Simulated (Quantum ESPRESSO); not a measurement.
**E(M) of CaVO3**

Wanted: E(M) for CaVO3 from a parallel start.

Method: PBE with U = 1.92 eV on V d (ortho-atomic projectors); plane waves with GBRV 1.5 PBE potentials, no spin-orbit coupling, in Quantum ESPRESSO 7.5.

## 1. Set-up

The structure is cubic, space group Pm-3m (No. 221). Conventional cell: a = 3.830 Å, b = 3.830 Å, c = 3.830 Å, α = 90.00°, β = 90.00°, γ = 90.00°. Nearest to Ca lie 12 O at 2.71 Å. Nearest to V lie 6 O at 1.92 Å. Nearest to O lie 2 V at 1.92 Å and 4 Ca at 2.71 Å. Farther neighbours and most contacts between anions are not listed.

Structure file:

```cif
data_structure
_symmetry_space_group_name_H-M 'P 1'
_symmetry_Int_Tables_number 1
_cell_length_a 3.8304
_cell_length_b 3.8304
_cell_length_c 3.8304
_cell_angle_alpha 90.000
_cell_angle_beta 90.000
_cell_angle_gamma 90.000
_cell_volume 56.20
loop_
_atom_site_label
_atom_site_type_symbol
_atom_site_fract_x
_atom_site_fract_y
_atom_site_fract_z
_atom_site_occupancy
Ca1 Ca 0.00000 0.00000 0.00000 1
V2 V 0.50000 0.50000 0.50000 1
O3 O 0.50000 0.50000 0.00000 1
O4 O 0.50000 0.00000 0.50000 1
O5 O 0.00000 0.50000 0.50000 1
```

The cell comes from Materials Project 2023-11-01, a database of computed structures, and need not be the stable phase.

## 2. No moment imposed

Contents of pw.in:

```
&CONTROL
  calculation = 'scf'
  prefix = 'pwscf'
  outdir = './tmp'
  pseudo_dir = './pseudo'
  disk_io = 'nowf'
/
&SYSTEM
  ibrav = 0
  nat = 5
  ntyp = 3
  ecutwfc = 40
  ecutrho = 280
  nbnd = 31
  occupations = 'smearing'
  smearing = 'fd'
  degauss = 0.00734986
  nspin = 2
  starting_magnetization(1) = 0
  starting_magnetization(2) = 0.1538
  starting_magnetization(3) = 0
/
&ELECTRONS
  conv_thr = 1d-08
  electron_maxstep = 150
  mixing_beta = 0.3
/
ATOMIC_SPECIES
Ca     40.0780 ca_pbe_v1.uspp.F.UPF
V      50.9415 v_pbe_v1.4.uspp.F.UPF
O      15.9990 o_pbe_v1.2.uspp.F.UPF
CELL_PARAMETERS bohr
   7.2384182861    0.0000000000    0.0000000000
   0.0000000000    7.2384182861    0.0000000000
   0.0000000000    0.0000000000    7.2384182861
ATOMIC_POSITIONS crystal
Ca      0.0000000000    0.0000000000    0.0000000000
V       0.5000000000    0.5000000000    0.5000000000
O       0.5000000000    0.5000000000    0.0000000000
O       0.5000000000    0.0000000000    0.5000000000
O       0.0000000000    0.5000000000    0.5000000000
K_POINTS automatic
6 6 6 0 0 0
HUBBARD {ortho-atomic}
U V-3d 1.9200
```

Command:

```console
$ OMP_NUM_THREADS=1 mpirun -n 2 pw.x -nk 2 -in pw.in > pw.out
```

Log:

```text
Program PWSCF v.7.5 starts

     Message from routine setup:
     using ibrav=0 with symmetry is DISCOURAGED, use correct ibrav instead

     K-points division:     npool     =       2
     Subspace diagonalization in iterative solution of the eigenvalue problem:

     G-vector sticks info
     --------------------
     sticks:   dense  smooth     PW     G-vecs:    dense   smooth      PW
     Sum        1177     673    213                30047    13037    2301

     Using Slab Decomposition

     bravais-lattice index     =            0
     lattice parameter (alat)  =       7.2384  a.u.
     unit-cell volume          =     379.2547 (a.u.)^3
     number of atoms/cell      =            5
     number of atomic types    =            3
     number of electrons       =        41.00
     number of Kohn-Sham states=           31
     kinetic-energy cutoff     =      40.0000  Ry
     charge density cutoff     =     280.0000  Ry
     scf convergence threshold =      1.0E-08
     mixing beta               =       0.3000
     number of iterations used =            8  plain     mixing
     Exchange-correlation= SLA  PW   PBE  PBE
                           (   1   4   3   4   0   0   0)
     Hubbard projectors: ortho-atomic
     Hubbard parameters of DFT+U (Dudarev formulation) in eV:
     U(V-3d) =  1.9200

     Internal variables: lda_plus_u =T, lda_plus_u_kind = 0

     Internal variables: orbital_resolved =F, hub_pot_fix =F, apply_U = F

     celldm(1)=   7.238418  celldm(2)=   0.000000  celldm(3)=   0.000000
     celldm(4)=   0.000000  celldm(5)=   0.000000  celldm(6)=   0.000000

     crystal axes: (cart. coord. in units of alat)
               a(1) = (   1.000000   0.000000   0.000000 )
               a(2) = (   0.000000   1.000000   0.000000 )
               a(3) = (   0.000000   0.000000   1.000000 )

     reciprocal axes: (cart. coord. in units 2 pi/alat)
               b(1) = (  1.000000  0.000000  0.000000 )
               b(2) = (  0.000000  1.000000  0.000000 )
               b(3) = (  0.000000  0.000000  1.000000 )

     PseudoPot. # 1 for Ca read from file:
     ca_pbe_v1.uspp.F.UPF
     Pseudo is Ultrasoft + core correction, Zval = 10.0
     Generated by new atomic code, or converted to UPF format
     Using radial grid of  845 points,  6 beta functions with:
                l(1) =   0
                l(2) =   0
                l(3) =   1
                l(4) =   1
                l(5) =   2
                l(6) =   2
     Q(r) pseudized with  8 coefficients,  rinner =    1.500   1.500   1.500
                                                       1.500   1.500

     PseudoPot. # 2 for V  read from file:
     v_pbe_v1.4.uspp.F.UPF
     Pseudo is Ultrasoft + core correction, Zval = 13.0
     Generated by new atomic code, or converted to UPF format
     Using radial grid of  853 points,  6 beta functions with:
                l(1) =   0
                l(2) =   0
                l(3) =   1
                l(4) =   1
                l(5) =   2
                l(6) =   2
     Q(r) pseudized with  8 coefficients,  rinner =    1.100   1.100   1.100
                                                       1.100   1.100

     PseudoPot. # 3 for O  read from file:
     o_pbe_v1.2.uspp.F.UPF
     Pseudo is Ultrasoft + core correction, Zval =  6.0
     Generated by new atomic code, or converted to UPF format
     Using radial grid of  737 points,  5 beta functions with:
                l(1) =   0
                l(2) =   0
                l(3) =   1
                l(4) =   1
                l(5) =   2
     Q(r) pseudized with  8 coefficients,  rinner =    0.900   0.900   0.900
                                                       0.900   0.900

     atomic species   valence    mass     pseudopotential
     Ca               10.00    40.07800     Ca( 1.00)
     V                13.00    50.94150     V ( 1.00)
     O                 6.00    15.99900     O ( 1.00)

     Starting magnetic structure
     atomic species   magnetization
     Ca              0.000
     V               0.154
     O               0.000

     48 Sym. Ops., with inversion, found

   Cartesian axes

     site n.     atom                  positions (alat units)
         1        Ca     tau(   1) = (   0.0000000   0.0000000   0.0000000  )
         2        V      tau(   2) = (   0.5000000   0.5000000   0.5000000  )
         3        O      tau(   3) = (   0.5000000   0.5000000   0.0000000  )
         4        O      tau(   4) = (   0.5000000   0.0000000   0.5000000  )
         5        O      tau(   5) = (   0.0000000   0.5000000   0.5000000  )

     number of k points=    20  Fermi-Dirac smearing, width (Ry)=  0.0073
                       cart. coord. in units 2pi/alat
        k(    1) = (   0.0000000   0.0000000   0.0000000), wk =   0.0046296
        k(    2) = (   0.0000000   0.0000000   0.1666667), wk =   0.0277778
        k(    3) = (   0.0000000   0.0000000   0.3333333), wk =   0.0277778
        k(    4) = (   0.0000000   0.0000000  -0.5000000), wk =   0.0138889
        k(    5) = (   0.0000000   0.1666667   0.1666667), wk =   0.0555556
        [... 15 further k-points ...]

     Dense  grid:    30047 G-vectors     FFT dimensions: (  40,  40,  40)

     Smooth grid:    13037 G-vectors     FFT dimensions: (  30,  30,  30)

     Check: negative core charge=   -0.000004
     Generating pointlists ...
     new r_m :   0.2917 (alat units)  2.1113 (a.u.) for type    1
     new r_m :   0.2063 (alat units)  1.4929 (a.u.) for type    2
     new r_m :   0.2063 (alat units)  1.4929 (a.u.) for type    3

     Initial potential from superposition of free atoms

     starting charge      40.9933, renormalised to      41.0000

     negative rho (up, down):  7.501E-04 5.461E-04

     STARTING HUBBARD OCCUPATIONS:

     =================== HUBBARD OCCUPATIONS ===================
     ------------------------ ATOM    2 ------------------------
     Tr[ns(  2)] (up, down, total) =   3.00000  0.00000  3.00000
     Atomic magnetic moment for atom   2 =   3.00000
     [... lines left out ...]
     Number of occupied Hubbard levels =    3.0000

     Atomic wfc used for Hubbard projectors are orthogonalized

     Starting wfcs are   32 randomized atomic wfcs

     Self-consistent Calculation

     iteration #  1     ecut=    40.00 Ry     beta= 0.30
     Davidson diagonalization with overlap
     ethr =  1.00E-02,  avg # of iterations =  2.0

     =================== HUBBARD OCCUPATIONS ===================
     ------------------------ ATOM    2 ------------------------
     Tr[ns(  2)] (up, down, total) =   1.69880  0.56501  2.26381
     Atomic magnetic moment for atom   2 =   1.13378
     [... lines left out ...]
     Number of occupied Hubbard levels =    2.2638

     negative rho (up, down):  7.796E-04 8.280E-04

     total energy              =    -316.91577087 Ry
     estimated scf accuracy    <       1.82871947 Ry

     total magnetization       =     1.00 Bohr mag/cell
     absolute magnetization    =     1.25 Bohr mag/cell

     iteration #  2     ecut=    40.00 Ry     beta= 0.30
     Davidson diagonalization with overlap
     ethr =  4.46E-03,  avg # of iterations =  2.0

     negative rho (up, down):  6.529E-04 9.023E-04

     total energy              =    -317.25165352 Ry
     estimated scf accuracy    <       0.27214531 Ry

     total magnetization       =     0.99 Bohr mag/cell
     absolute magnetization    =     1.51 Bohr mag/cell

     iteration #  3     ecut=    40.00 Ry     beta= 0.30
     Davidson diagonalization with overlap
     ethr =  6.64E-04,  avg # of iterations =  1.6

     negative rho (up, down):  5.996E-04 1.053E-03

     total energy              =    -317.29999465 Ry
     estimated scf accuracy    <       0.04625845 Ry

     total magnetization       =     1.00 Bohr mag/cell
     absolute magnetization    =     1.32 Bohr mag/cell

     [... further iterations left out ...]

     iteration # 10     ecut=    40.00 Ry     beta= 0.30
     Davidson diagonalization with overlap
     ethr =  3.34E-09,  avg # of iterations =  2.0

     negative rho (up, down):  4.893E-04 1.276E-03

     total energy              =    -317.31014244 Ry
     estimated scf accuracy    <       0.00000127 Ry

     total magnetization       =     0.99 Bohr mag/cell
     absolute magnetization    =     1.28 Bohr mag/cell

     iteration # 11     ecut=    40.00 Ry     beta= 0.30
     Davidson diagonalization with overlap
     ethr =  3.09E-09,  avg # of iterations =  1.6

     negative rho (up, down):  4.895E-04 1.275E-03

     total energy              =    -317.31014263 Ry
     estimated scf accuracy    <       0.00000010 Ry

     total magnetization       =     0.99 Bohr mag/cell
     absolute magnetization    =     1.28 Bohr mag/cell

     iteration # 12     ecut=    40.00 Ry     beta= 0.30
     Davidson diagonalization with overlap
     ethr =  2.53E-10,  avg # of iterations =  1.9

     negative rho (up, down):  4.895E-04 1.275E-03

     total energy              =    -317.31014267 Ry
     estimated scf accuracy    <       0.00000001 Ry

     total magnetization       =     0.99 Bohr mag/cell
     absolute magnetization    =     1.28 Bohr mag/cell

     iteration # 13     ecut=    40.00 Ry     beta= 0.30
     Davidson diagonalization with overlap
     ethr =  3.31E-11,  avg # of iterations =  2.0

     negative rho (up, down):  4.895E-04 1.275E-03

     Magnetic moment per site  (integrated on atomic sphere of radius R)
     atom   1 (R=0.292)  charge=  8.0047  magn=  0.0030
     atom   2 (R=0.206)  charge=  9.4990  magn=  0.8495
     atom   3 (R=0.206)  charge=  5.3143  magn= -0.0423
     atom   4 (R=0.206)  charge=  5.3143  magn= -0.0423
     atom   5 (R=0.206)  charge=  5.3143  magn= -0.0423

     End of self-consistent calculation

     =================== HUBBARD OCCUPATIONS ===================
     ------------------------ ATOM    2 ------------------------
     Tr[ns(  2)] (up, down, total) =   2.22987  1.08610  3.31597
     Atomic magnetic moment for atom   2 =   1.14377
     [... lines left out ...]
     Number of occupied Hubbard levels =    3.3160

     [... lines left out ...]
     the Fermi energy is    11.3768 ev

!    total energy              =    -317.31014270 Ry
     estimated scf accuracy    <          3.2E-10 Ry
     smearing contrib. (-TS)   =      -0.00451288 Ry
     internal energy E=F+TS    =    -317.30562981 Ry

     The total energy is F=E-TS. E is the sum of the following terms:
     one-electron contribution =    -111.03372924 Ry
     hartree contribution      =      76.25937253 Ry
     xc contribution           =     -53.53600086 Ry
     ewald contribution        =    -229.13752111 Ry
     Hubbard energy            =       0.14224887 Ry

     total magnetization       =     0.99 Bohr mag/cell
     absolute magnetization    =     1.28 Bohr mag/cell

     convergence has been achieved in  13 iterations

=------------------------------------------------------------------------------=
   JOB DONE.
=------------------------------------------------------------------------------=
```

Run time: 42 s. Hardware: 2 MPI ranks of AMD EPYC 7571, shared host; peak memory 0.32 GiB.

Spin moment in the atom's sphere by atom:

```
atom  spin moment in the atom's sphere (μB)
 Ca1                                  0.003
  V2                                  0.850
  O3                                 -0.042
  O4                                 -0.042
  O5                                 -0.042
```

Read from the output:

| Item | Value |
| --- | --- |
| smearing term TS | 0.06140 eV |
| magnetization | 0.995 μB |
| absolute magnetization | 1.28 μB |
| final state | ferromagnetic |

## 3. Moment fixed at 0 μB

The two spin channels are filled to separate Fermi energies, so that the total moment meets the target. Half of the up one less the down one is the slope dE/dM.

Edit pw.in of step 2 so:

```diff
@@ -13,3 +13,3 @@
   ecutrho = 280
-  nbnd = 31
+  nbnd = 30
   occupations = 'smearing'
@@ -19,4 +19,5 @@
   starting_magnetization(1) = 0
-  starting_magnetization(2) = 0.1538
+  starting_magnetization(2) = 0.0077
   starting_magnetization(3) = 0
+  tot_magnetization = 0
 /
```

Log:

```text
     [... lines left out ...]
Program PWSCF v.7.5 starts
     [... lines left out ...]
     number of atoms/cell      =            5
     [... lines left out ...]
     number of electrons       =        41.00 (up:  20.50, down:  20.50)
     number of Kohn-Sham states=           30
     kinetic-energy cutoff     =      40.0000  Ry
     charge density cutoff     =     280.0000  Ry
     scf convergence threshold =      1.0E-08
     [... lines left out ...]
     48 Sym. Ops., with inversion, found
     [... lines left out ...]
     number of k points=    20  Fermi-Dirac smearing, width (Ry)=  0.0073
     [... lines left out ...]
     iteration # 13     ecut=    40.00 Ry     beta= 0.30
     [... lines left out ...]
     Magnetic moment per site  (integrated on atomic sphere of radius R)
     atom   1 (R=0.292)  charge=  8.0047  magn=  0.0000
     atom   2 (R=0.206)  charge=  9.4946  magn=  0.0000
     atom   3 (R=0.206)  charge=  5.3097  magn= -0.0000
     atom   4 (R=0.206)  charge=  5.3097  magn= -0.0000
     atom   5 (R=0.206)  charge=  5.3097  magn= -0.0000
     [... lines left out ...]
     Tr[ns(  2)] (up, down, total) =   1.67916  1.67915  3.35831
     [... lines left out ...]
     the spin up/dw Fermi energies are    11.5262   11.5262 ev
!    total energy              =    -317.30190394 Ry
     estimated scf accuracy    <          1.7E-09 Ry
     smearing contrib. (-TS)   =      -0.00482306 Ry
     [... lines left out ...]
     total magnetization       =    -0.00 Bohr mag/cell
     absolute magnetization    =     0.00 Bohr mag/cell
     convergence has been achieved in  13 iterations
```

Wall time 42 s (2 MPI ranks); peak memory 0.32 GiB.

Numbers from this step:

```yaml
magnetization: 0 μB
absolute_magnetization: 0 μB
half_the_difference_of_the_two_fermi_energies: 0 meV
largest_moment: 0 μB
```

## 4. Moment fixed at 0.266 μB

Edit pw.in of step 3 so:

```diff
@@ -19,5 +19,5 @@
   starting_magnetization(1) = 0
-  starting_magnetization(2) = 0.0077
+  starting_magnetization(2) = 0.0205
   starting_magnetization(3) = 0
-  tot_magnetization = 0
+  tot_magnetization = 0.266
 /
```

Log:

```text
     [... lines left out ...]
Program PWSCF v.7.5 starts
     [... lines left out ...]
     number of atoms/cell      =            5
     [... lines left out ...]
     number of electrons       =        41.00 (up:  20.63, down:  20.37)
     number of Kohn-Sham states=           30
     kinetic-energy cutoff     =      40.0000  Ry
     charge density cutoff     =     280.0000  Ry
     scf convergence threshold =      1.0E-08
     [... lines left out ...]
     48 Sym. Ops., with inversion, found
     [... lines left out ...]
     number of k points=    20  Fermi-Dirac smearing, width (Ry)=  0.0073
     [... lines left out ...]
     iteration # 13     ecut=    40.00 Ry     beta= 0.30
     [... lines left out ...]
     Magnetic moment per site  (integrated on atomic sphere of radius R)
     atom   1 (R=0.292)  charge=  8.0047  magn=  0.0005
     atom   2 (R=0.206)  charge=  9.4949  magn=  0.2301
     atom   3 (R=0.206)  charge=  5.3099  magn= -0.0128
     atom   4 (R=0.206)  charge=  5.3099  magn= -0.0128
     atom   5 (R=0.206)  charge=  5.3099  magn= -0.0128
     [... lines left out ...]
     Tr[ns(  2)] (up, down, total) =   1.83398  1.52202  3.35600
     [... lines left out ...]
     the spin up/dw Fermi energies are    11.4413   11.6340 ev
!    total energy              =    -317.30286670 Ry
     estimated scf accuracy    <          9.9E-10 Ry
     smearing contrib. (-TS)   =      -0.00446482 Ry
     [... lines left out ...]
     total magnetization       =     0.27 Bohr mag/cell
     absolute magnetization    =     0.35 Bohr mag/cell
     convergence has been achieved in  13 iterations
```

It took 40 s on 2 MPI ranks; peak memory 0.32 GiB.

Spin moment in the atom's sphere by atom:

```
atom  spin moment in the atom's sphere (μB)
 Ca1                                  0.001
  V2                                  0.230
  O3                                 -0.013
  O4                                 -0.013
  O5                                 -0.013
```

Read from the output:

```
magnetization                                 : 0.266 μB
absolute magnetization                        : 0.352 μB
half the difference of the two Fermi energies : -96.4 meV
```

## 5. Moment fixed at 0.532 μB

Edit pw.in of step 4 so:

```diff
@@ -13,3 +13,3 @@
   ecutrho = 280
-  nbnd = 30
+  nbnd = 31
   occupations = 'smearing'
@@ -19,5 +19,5 @@
   starting_magnetization(1) = 0
-  starting_magnetization(2) = 0.0205
+  starting_magnetization(2) = 0.0409
   starting_magnetization(3) = 0
-  tot_magnetization = 0.266
+  tot_magnetization = 0.532
 /
```

Log:

```text
     [... lines left out ...]
Program PWSCF v.7.5 starts
     [... lines left out ...]
     number of atoms/cell      =            5
     [... lines left out ...]
     number of electrons       =        41.00 (up:  20.77, down:  20.23)
     number of Kohn-Sham states=           31
     kinetic-energy cutoff     =      40.0000  Ry
     charge density cutoff     =     280.0000  Ry
     scf convergence threshold =      1.0E-08
     [... lines left out ...]
     48 Sym. Ops., with inversion, found
     [... lines left out ...]
     number of k points=    20  Fermi-Dirac smearing, width (Ry)=  0.0073
     [... lines left out ...]
     iteration # 13     ecut=    40.00 Ry     beta= 0.30
     [... lines left out ...]
     Magnetic moment per site  (integrated on atomic sphere of radius R)
     atom   1 (R=0.292)  charge=  8.0047  magn=  0.0010
     atom   2 (R=0.206)  charge=  9.4959  magn=  0.4585
     atom   3 (R=0.206)  charge=  5.3106  magn= -0.0245
     atom   4 (R=0.206)  charge=  5.3106  magn= -0.0245
     atom   5 (R=0.206)  charge=  5.3106  magn= -0.0245
     [... lines left out ...]
     Tr[ns(  2)] (up, down, total) =   1.98443  1.36398  3.34840
     [... lines left out ...]
     the spin up/dw Fermi energies are    11.4617   11.7467 ev
!    total energy              =    -317.30535488 Ry
     estimated scf accuracy    <          2.9E-10 Ry
     smearing contrib. (-TS)   =      -0.00370331 Ry
     [... lines left out ...]
     total magnetization       =     0.53 Bohr mag/cell
     absolute magnetization    =     0.70 Bohr mag/cell
     convergence has been achieved in  13 iterations
```

The job ended after 42 s (2 MPI ranks; peak memory 0.32 GiB; 82 s of CPU time).

Numbers from this step:

- magnetization: 0.532 μB
- absolute magnetization: 0.698 μB
- half the difference of the two Fermi energies: -142.5 meV
- largest moment: 0.4585 μB

(Continued in part 2 of 2.)

[Logs and program files are shortened in this print: banners, set-up blocks, solver, clock and traceback lines can be left out without a mark of their own.]

[Logs are printed without paths, hosts, clocks, repeated set-up lines and the standing remarks that a program may print on its own settings, such as how far it seeks lower states.]

[Hosts, paths, dates, database ids (printed as entryN), source tags and the programs' standing remarks are cut or masked in the printed files.]

[Where a cell is said to come from a database of computed structures, the database is the Materials Project.]
